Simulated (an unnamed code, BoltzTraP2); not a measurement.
# Carriers in CdS (Greenockite)

Aim: where do the bands of CdS (Greenockite) have their extrema, how heavy are electrons and holes, and what Seebeck coefficient follows?

Main program and level: unnamed code; DFT PBEsol, scalar-relativistic, plane waves, PAW.

The database entry behind the starting cell differs from later determinations by our own check (about 0.35 % long), so it need not match the best structure at ambient conditions.

### 1. The structure

Symmetry: P6_3mc, No. 186, hexagonal system. Conventional cell: a = 4.150 Å, b = 4.150 Å, c = 6.737 Å, α = 90.00°, β = 90.00°, γ = 120.00°. Nearest to Cd lie 4 S at 2.53 to 2.54 Å. S has 4 Cd at 2.53 to 2.54 Å nearest. Farther neighbours and most contacts between anions are not listed.

Structure file:

```cif
data_structure
_symmetry_space_group_name_H-M 'P 1'
_symmetry_Int_Tables_number 1
_cell_length_a 4.1500
_cell_length_b 4.1500
_cell_length_c 6.7370
_cell_angle_alpha 90.000
_cell_angle_beta 90.000
_cell_angle_gamma 120.000
_cell_volume 100.48
loop_
_atom_site_label
_atom_site_type_symbol
_atom_site_fract_x
_atom_site_fract_y
_atom_site_fract_z
_atom_site_occupancy
Cd1 Cd 0.33333 0.66667 0.00000 1
Cd2 Cd 0.66667 0.33333 0.50000 1
S3 S 0.33333 0.66667 0.37500 1
S4 S 0.66667 0.33333 0.87500 1
```

### 2. A first look on a coarse mesh

A cheap first run: it tells metal from semiconductor and sets the mesh and the occupations of what follows.

input.yaml

```yaml
crystal:
  lattice:
    - [4.15, 0.0, 0.0]
    - [-2.075, 3.594005, 0.0]
    - [0.0, 0.0, 6.737]
  atoms:
    - { symbol: Cd, position: [0.333333, 0.666667, 0.0] }
    - { symbol: Cd, position: [0.666667, 0.333333, 0.5] }
    - { symbol: S, position: [0.333333, 0.666667, 0.375] }
    - { symbol: S, position: [0.666667, 0.333333, 0.875] }
kpoints:
  mp_grid: { grid: [6, 6, 4] }
hamiltonian:
  xc: pbesol
scf:
  occupations: { method: gaussian, width: 0.05 }
output:
  forces: true
  stress: true
  eigenvalues: true
```

Command:

```bash
> dft run input.yaml --threads 4 --pin off --max-ram 9216MiB --backend cpu --events-out ev --progress --plain --runs-dir out
```

Numbers of over 12 decimals in the logs are rounded to 6 here.

The log of the run:

```text
Warning: the atoms were moved onto the symmetric positions of the space group found under crystal.symmetry.tolerance 1.0e-5 (fractional; no operation is sought that the atoms, as they stand in a round, miss by more than twice it, and no atom is moved by as much as it), and the run uses the moved positions. Before a round's move an operation carried an atom to 4.15e-6 Å from where it should land, the largest such dist [...]
Engine: dft, x86_64-unknown-linux-gnu
Pseudopotentials: kind: paw
Pseudopotential: Cd, paw, valence charge 20, recommended cutoff 420 eV (normal), Cd.paw
Pseudopotential: S, paw, valence charge 6, recommended cutoff 420 eV (normal), S.paw
Functional definition: PBEsol
  exchange = pbesol_x
  correlation = pbesol_c
Crystal: 4 atoms, lattice volume = 100.483 Å³
Basis set: ecut = 420 eV, 1973 PW (Γ), exchange–correlation on 60×60×96 points (8 copies of the dense FFT grid, shifted against one another)
Bands: 32, of which v1, the nominal top of the filled ones, is band 26 counted from 1 (25 counted from 0)
Symmetry: 12 space group operations
Space group: P63mc (ITA 186), of the structure as read, at distance tolerance 4.6e-5 Å
k-points: 21 of 144 (time reversal used)
Non-local potential: Cd, projectors of the file, l = 0: 3, l = 1: 2, l = 2: 2, l = 3: 1
Non-local potential: S, projectors of the file, l = 0: 2, l = 1: 2, l = 2: 2
PAW form: soft (Blöchl's): semilocal exchange-correlation on the pseudo side does not see the compensation charge
PAW frozen core: Cd, regenerated for the run's functional, and the local potential with it (the file was generated under x = pbe(κ = 0.804, μ = 0.219515), c = pbe(β = 0.066725))
PAW frozen core: S, regenerated for the run's functional, and the local potential with it (the file was generated under x = pbe(κ = 0.804, μ = 0.219515), c = pbe(β = 0.066725))
PAW one-centre angular grid: Cd, 590 points (default); XC on 64 Gauss nodes
PAW one-centre angular grid: S, 110 points (default); XC on 64 Gauss nodes
Initial density: superposition of atomic densities (neutral atoms: chi_scale 0, normalization atom), corrected by the library's trained network
Initial wavefunctions: pseudopotential atomic-orbital guess
Functional: x = pbesol(κ = 0.804, μ = 0.123457), c = pbesol(β = 0.046)
SCF iter   1: F=—  HF=-18140.454670 eV  |F-HF|=—  |Δ(HF+E_count)|=         —  Δρ=5.16e-3  dr2=3.62e-2  ethr=1.77e-3  ⟨swp⟩=6.2  Hψ=2678  notcnv=0
preconditioner: auto → Resta (q_TF=auto, 2.445 Å⁻¹)  ε∞=4.7  [insulator: Δε(μ)=0.987 eV  Ē_g=11.480 eV  σ=0.050 eV  W_gap=1.00  n_scr=22 (ndim 8)  ℏωp=22.2 eV  f_vac=0.131  D(μ)=0.00/eV (n_scr^D=0)  ε∞_Penn≈4.7]
SCF iter   2: F=—  HF=-18140.445781 eV  |F-HF|=—  |Δ(HF+E_count)|=   8.89e-3  Δρ=1.97e-3  dr2=6.22e-3  ethr=6.97e-5  ⟨swp⟩=2.3  Hψ=1211  notcnv=0  defer=2
SCF iter   3: F=—  HF=-18140.444211 eV  |F-HF|=—  |Δ(HF+E_count)|=   1.57e-3  Δρ=4.65e-4  dr2=2.55e-4  ethr=1.20e-5  ⟨swp⟩=2.0  Hψ=983  notcnv=0
automatic band count: iteration 3 solves 31 bands in place of 32: the levels show a gap, and the empty bands left out lie too high to hold charge; the band table lists the bands solved (type scf.n_extra_bands for more)
SCF iter   4: F=—  HF=-18140.444274 eV  |F-HF|=—  |Δ(HF+E_count)|=   6.35e-5  Δρ=2.02e-4  dr2=5.85e-5  ethr=4.91e-7  ⟨swp⟩=2.7  Hψ=1017  notcnv=0
SCF iter   5: F=—  HF=-18140.444343 eV  |F-HF|=—  |Δ(HF+E_count)|=   6.86e-5  Δρ=5.09e-5  dr2=3.66e-6  ethr=1.13e-7  ⟨swp⟩=2.7  Hψ=1098  notcnv=0
SCF iter   6: F=—  HF=-18140.444350 eV  |F-HF|=—  |Δ(HF+E_count)|=   7.62e-6  Δρ=1.40e-5  dr2=2.83e-7  ethr=7.04e-9  ⟨swp⟩=2.0  Hψ=1014  notcnv=0
SCF iter   7: F=-18140.444351 eV  HF=-18140.444351 eV  |F-HF|=3.58e-8  |Δ(HF+E_count)|=   6.61e-7  Δρ=3.09e-6  dr2=1.39e-8  ethr=1.92e-10  ⟨swp⟩=7.5  Hψ=2781  notcnv=0
SCF 1 converged in 7 iterations: F = -18140.444351 eV  dr2 = 1.39e-8
  greatest PAW one-centre occupation: 1.000 electrons in one spin orbital (limit 2), on the Cd atom at site 1 (counted from 0), in its partial waves of l = 0
SCF converged after 7 iterations
Free energy (F): -18140.444351 eV
Harris-Foulkes:  -18140.444351 eV  (|F-HF|=3.58e-8)
Internal energy: -18140.444351 eV  (E = F + TS)
E sigma→0 (E₀):  -18140.444351 eV
Fermi energy:    7.155493 eV
--- Per-component energies (eV) ---
  E_band       = -1025.265864
  E_kinetic    = 1221.893131
  E_local      = -8073.190805  (includes V_loc(G=0)·N_el)
  E_nonlocal   = 130.915405
  E_hartree    = 3700.207284
  E_xc         = -542.106050
  E_vxc        = -615.422931  (∫ρ·V_xc dr)
  E_paw        = -9196.578722  (= ΣΔE_a)
  E_vpaw       = -1089.876173  (= ΣTr[D̂ρ^β])
  E_aug_tail   = 0.000029  (compensation charges beyond the density's cutoff)
  E_ewald      = -5382.392441
  E_core_change = 0.807818  (= ΣΔE_core)
  E_smearing   = -0.000000  (= −TS)
  E_closure    = -0.000000  (closes the sum)
  Σ components = -18140.444351   (vs F -18140.444351, Δ=0.00e0)
--- Forces (eV/Å), atoms counted from 1 ---
  atom   1  Cd     0.00000000    -0.00000000    -0.06453199
  atom   2  Cd     0.00000000     0.00000000    -0.06453199
  atom   3  S      0.00000000    -0.00000000     0.06454565
  atom   4  S      0.00000000     0.00000000     0.06454565
  max |Σ_I F_I| component: 2.73e-5 eV/Å
--- Stress (GPa, compression-positive) ---
       -1.160203       0.000000       0.000000
        0.000000      -1.160203       0.000000
        0.000000       0.000000      -0.604528
  P = ⅓ Tr σ = -0.9750 GPa (-9.750 kbar)
--- Band table (eV; the first three rows and the last of 21) ---
  k-point 0: bands = [... 22 lower, 5.8589, 6.5824, 6.6271, 6.6271, 7.6823, 9.2908, 12.9820, 12.9820, ... 1 higher]
  k-point 1: bands = [... 22 lower, 5.9648, 5.9648, 6.5073, 6.5073, 8.5978, 9.3652, 12.8090, 13.0515, ... 1 higher]
  k-point 2: bands = [... 22 lower, 6.2291, 6.2291, 6.2291, 6.2291, 9.3516, 9.3516, 12.6696, 12.6696, ... 1 higher]
  k-point 20: bands = [... 22 lower, 4.2024, 4.2024, 5.5080, 5.5080, 10.9051, 10.9051, 12.5761, 12.5762, ... 1 higher]
```

Wall time 8.5 s (4 threads of Intel Xeon Platinum 8259CL at 2.50GHz (Skylake/Cascade Lake), shared host); peak memory 0.44 GiB; 9.3 s of CPU time.

In the SCF lines HF is the Harris–Foulkes energy and dr2 the Hartree energy of the density residual, in eV; the loop may stop once dr2 is under the threshold and the program's other checks hold. Hψ counts applications of the Hamiltonian.

This step gave:

- free energy: -18140.4444 eV
- pressure: -0.9750 GPa
- energy per atom: -4535.1111 eV
- volume per atom: 25.12 Å³
- VBM k: 0, 0, 0
- CBM k: 0, 0, 0
- gap on the ground-state mesh: 1.055 eV
- direct gap on the ground-state mesh: 1.055 eV

Force by atom:

```
atom  x (eV/Å)  y (eV/Å)  z (eV/Å)    size
 Cd1    0.0000    0.0000   -0.0645  0.0645
 Cd2    0.0000    0.0000   -0.0645  0.0645
  S3    0.0000    0.0000    0.0645  0.0645
  S4    0.0000    0.0000    0.0645  0.0645
```

The cell starts near rest (-1.0 GPa), and the mesh shows a gap of 1.06 eV.

### 3. Run at the given cell

The cell keeps its given size, so that the results do not carry the functional's error in volume. The ions relax in it.

input.yaml, the sections that differ from step 2:

```yaml
kpoints:
  mp_grid: { grid: [9, 9, 4] }
scf:
  occupations: { method: gaussian, width: 0.02 }
output:
  forces: true
  stress: true
  eigenvalues: true
  populations: true
relax:
  adjacent_minimum: "off"
  f_tol: 0.001
  max_steps: 60
# crystal, hamiltonian: as in step 2
```

The log of the run:

```text
[...]
Warning: output.stress: scf.convergence.dr2_threshold = 1e-9 eV (the default of a walk held to its f_tol) is looser than the 4e-10 eV advised for a printed stress (1e-10 eV for each atom of the cell: 4). What an SCF threshold leaves in a stress goes as its square root, and in the free energy as the threshold itself, and one threshold admits the most on a small cell: [figures from the program's tests cut] Every solve  [...]
[...]
Crystal: 4 atoms, lattice volume = 100.483 Å³
Basis set: ecut = 420 eV, 1973 PW (Γ), exchange–correlation on 60×60×96 points (8 copies of the dense FFT grid, shifted against one another)
Bands: 32, of which v1, the nominal top of the filled ones, is band 26 counted from 1 (25 counted from 0)
Symmetry: 12 space group operations
[...]
k-points: 36 of 324 (time reversal used)
[...]
SCF iter   1: F=—  HF=-18140.457411 eV  |F-HF|=—  |Δ(HF+E_count)|=         —  Δρ=5.21e-3  dr2=3.71e-2  ethr=1.77e-3  ⟨swp⟩=6.2  Hψ=4740  notcnv=0
[...]
SCF iter   7: F=-18140.446844 eV  HF=-18140.446844 eV  |F-HF|=3.61e-8  |Δ(HF+E_count)|=   6.63e-7  Δρ=3.14e-6  dr2=1.42e-8  ethr=1.92e-10  ⟨swp⟩=8.2  Hψ=5216  notcnv=0
SCF 1 converged in 7 iterations: F = -18140.446844 eV  dr2 = 1.42e-8
[...]
relax step   1: F+E_penalty+E_count = -18140.44684366 eV  Δ(F+E_penalty+E_count) = +0.000e0 eV  max|allowed force component| = 6.556e-2 eV/Å  Δτ_max = 0.0000 Å  (7 SCF iters, dr2 threshold 1.00e-7 eV, accepted)
[...]
iter 1 solved again at ethr=7.92e-8 eV; its pass at ethr=3.10e-3 eV (dr2=4.12e-5 eV) is discarded
[...]
SCF iter   4: F=-18140.447592 eV  HF=-18140.447592 eV  |F-HF|=1.69e-8  |Δ(HF+E_count)|=   1.02e-7  Δρ=4.96e-6  dr2=3.06e-8  ethr=5.17e-10  ⟨swp⟩=8.9  Hψ=4436  notcnv=0
SCF 2 converged in 4 iterations: F = -18140.447592 eV  dr2 = 3.06e-8
relax step   2: F+E_penalty+E_count = -18140.44759168 eV  Δ(F+E_penalty+E_count) = -7.480e-4 eV  max|allowed force component| = 2.768e-2 eV/Å  Δτ_max = 0.0040 Å  (4 SCF iters, dr2 threshold 2.69e-7 eV, accepted)
SCF iter   1: F=—  HF=-18140.447749 eV  |F-HF|=—  |Δ(HF+E_count)|=         —  Δρ=2.16e-4  dr2=2.59e-5  ethr=4.94e-7  ⟨swp⟩=3.0  Hψ=2727  notcnv=0  defer=61
[...]
SCF iter   4: F=-18140.447759 eV  HF=-18140.447759 eV  |F-HF|=1.34e-8  |Δ(HF+E_count)|=   7.63e-8  Δρ=3.59e-6  dr2=1.72e-8  ethr=9.21e-11  ⟨swp⟩=8.8  Hψ=4463  notcnv=0
SCF 3 converged in 4 iterations: F = -18140.447759 eV  dr2 = 1.72e-8
relax step   3: F+E_penalty+E_count = -18140.44775905 eV  Δ(F+E_penalty+E_count) = -1.674e-4 eV  max|allowed force component| = 6.325e-4 eV/Å  Δτ_max = 0.0030 Å  (4 SCF iters, dr2 threshold 4.79e-8 eV, accepted)
[...]
SCF iter   3: F=-18140.447759 eV  HF=-18140.447759 eV  |F-HF|=2.11e-10  |Δ(HF+E_count)|=   8.47e-9  Δρ=9.15e-7  dr2=8.29e-10  ethr=1.92e-12  ⟨swp⟩=2.6  Hψ=3977  notcnv=0
SCF 4 converged in 3 iterations: F = -18140.447759 eV  dr2 = 8.29e-10
relax step   4: F+E_penalty+E_count = -18140.44775905 eV  Δ(F+E_penalty+E_count) = -2.557e-9 eV  max|allowed force component| = 6.376e-4 eV/Å  Δτ_max = 0.0000 Å  (3 SCF iters, accepted)
SCF converged after 3 iterations
Free energy (F): -18140.447759 eV
[...]
Internal energy: -18140.447759 eV  (E = F + TS)
E sigma→0 (E₀):  -18140.447759 eV
Fermi energy:    7.153355 eV
[...]
--- Forces (eV/Å), atoms counted from 1 ---
  atom   1  Cd     0.00000000    -0.00000000    -0.00063455
  atom   2  Cd    -0.00000000     0.00000000    -0.00063455
  atom   3  S      0.00000000    -0.00000000     0.00064064
  atom   4  S     -0.00000000     0.00000000     0.00064064
  max |Σ_I F_I| component: 1.22e-5 eV/Å
--- Stress (GPa, compression-positive) ---
       -1.018938       0.000000       0.000000
       -0.000000      -1.018938      -0.000000
        0.000000      -0.000000      -0.908935
  P = ⅓ Tr σ = -0.9823 GPa (-9.823 kbar)
--- Band table (eV; the first three rows and the last of 36) ---
  k-point 0: bands = [... 22 lower, 5.8667, 6.5850, 6.6231, 6.6231, 7.6833, 9.2689, 12.9794, 12.9794, ... 2 higher]
  k-point 1: bands = [... 22 lower, 5.9711, 5.9711, 6.5054, 6.5054, 8.5960, 9.3465, 12.7987, 13.0474, ... 2 higher]
  k-point 2: bands = [... 22 lower, 6.2316, 6.2316, 6.2316, 6.2316, 9.3425, 9.3425, 12.6566, 12.6566, ... 2 higher]
  k-point 35: bands = [... 22 lower, 4.1874, 4.1874, 5.5178, 5.5178, 10.9074, 10.9074, 12.5959, 12.5959, ... 2 higher]
--- Relaxed structure (4 steps of the walk, 4 accepted, 0 SCFs on fresh bases) ---
  F+E_penalty+E_count = -18140.44775905 eV   max|allowed force component| = 6.376e-4 eV/Å
  atoms:
    - { symbol: Cd, position: [0.333333, 0.666667, -0.00103716] }
    - { symbol: Cd, position: [0.666667, 0.333333, 0.498963] }
    - { symbol: S, position: [0.333333, 0.666667, 0.376037] }
    - { symbol: S, position: [0.666667, 0.333333, 0.876037] }
--- Löwdin populations: 4 sites ---
  site symbol       q [e]
     0     Cd     18.7401
     1     Cd     18.7401
     2      S      7.0581
     3      S      7.0581
  spilling = 0.007762 (of n_electrons = 52.000000)
```

Run time: 13 s. Hardware: 4 threads; peak memory 0.5 GiB; 36 s of CPU time.

Relaxation path:

```
step  energy less that of the first step (eV)  largest force component (eV/Å)
   1                                   0.0000                          0.0656
   2                                  -0.0007                          0.0277
   3                                  -0.0009                          0.0006
   4                                  -0.0009                          0.0006
```

Forces are held to the 12 operations that the run works with; a distortion that breaks them can't arise in this run.

Final coordinates:

```xyz
4
Lattice="4.1500 0.0000 0.0000 -2.0750 3.5940 0.0000 0.0000 0.0000 6.7370" Properties=species:S:1:pos:R:3 pbc="T T T"
Cd    0.0000    2.3960   -0.0070
Cd    2.0750    1.1980    3.3615
S     0.0000    2.3960    2.5334
S     2.0750    1.1980    5.9019
```

Numbers from this step:

- free energy: -18140.4478 eV
- pressure: -0.9823 GPa
- energy per atom: -4535.1119 eV
- gap on the ground-state mesh: 1.060 eV
- direct gap on the ground-state mesh: 1.060 eV

The relaxation ends 0.2 meV an atom lower, with a largest force component of 6.4e-4 eV/Å.

(Part 1 of 4 ends here.)

[Launcher and loader lines and one remark on files are left out of these logs.]

[Logs are printed without paths, hosts, clocks, repeated set-up lines and the standing remarks that a program may print on its own settings, such as how far it seeks lower states.]

[Hosts, paths, dates, database ids (printed as entryN), source tags and the programs' standing remarks are cut or masked in the printed files.]
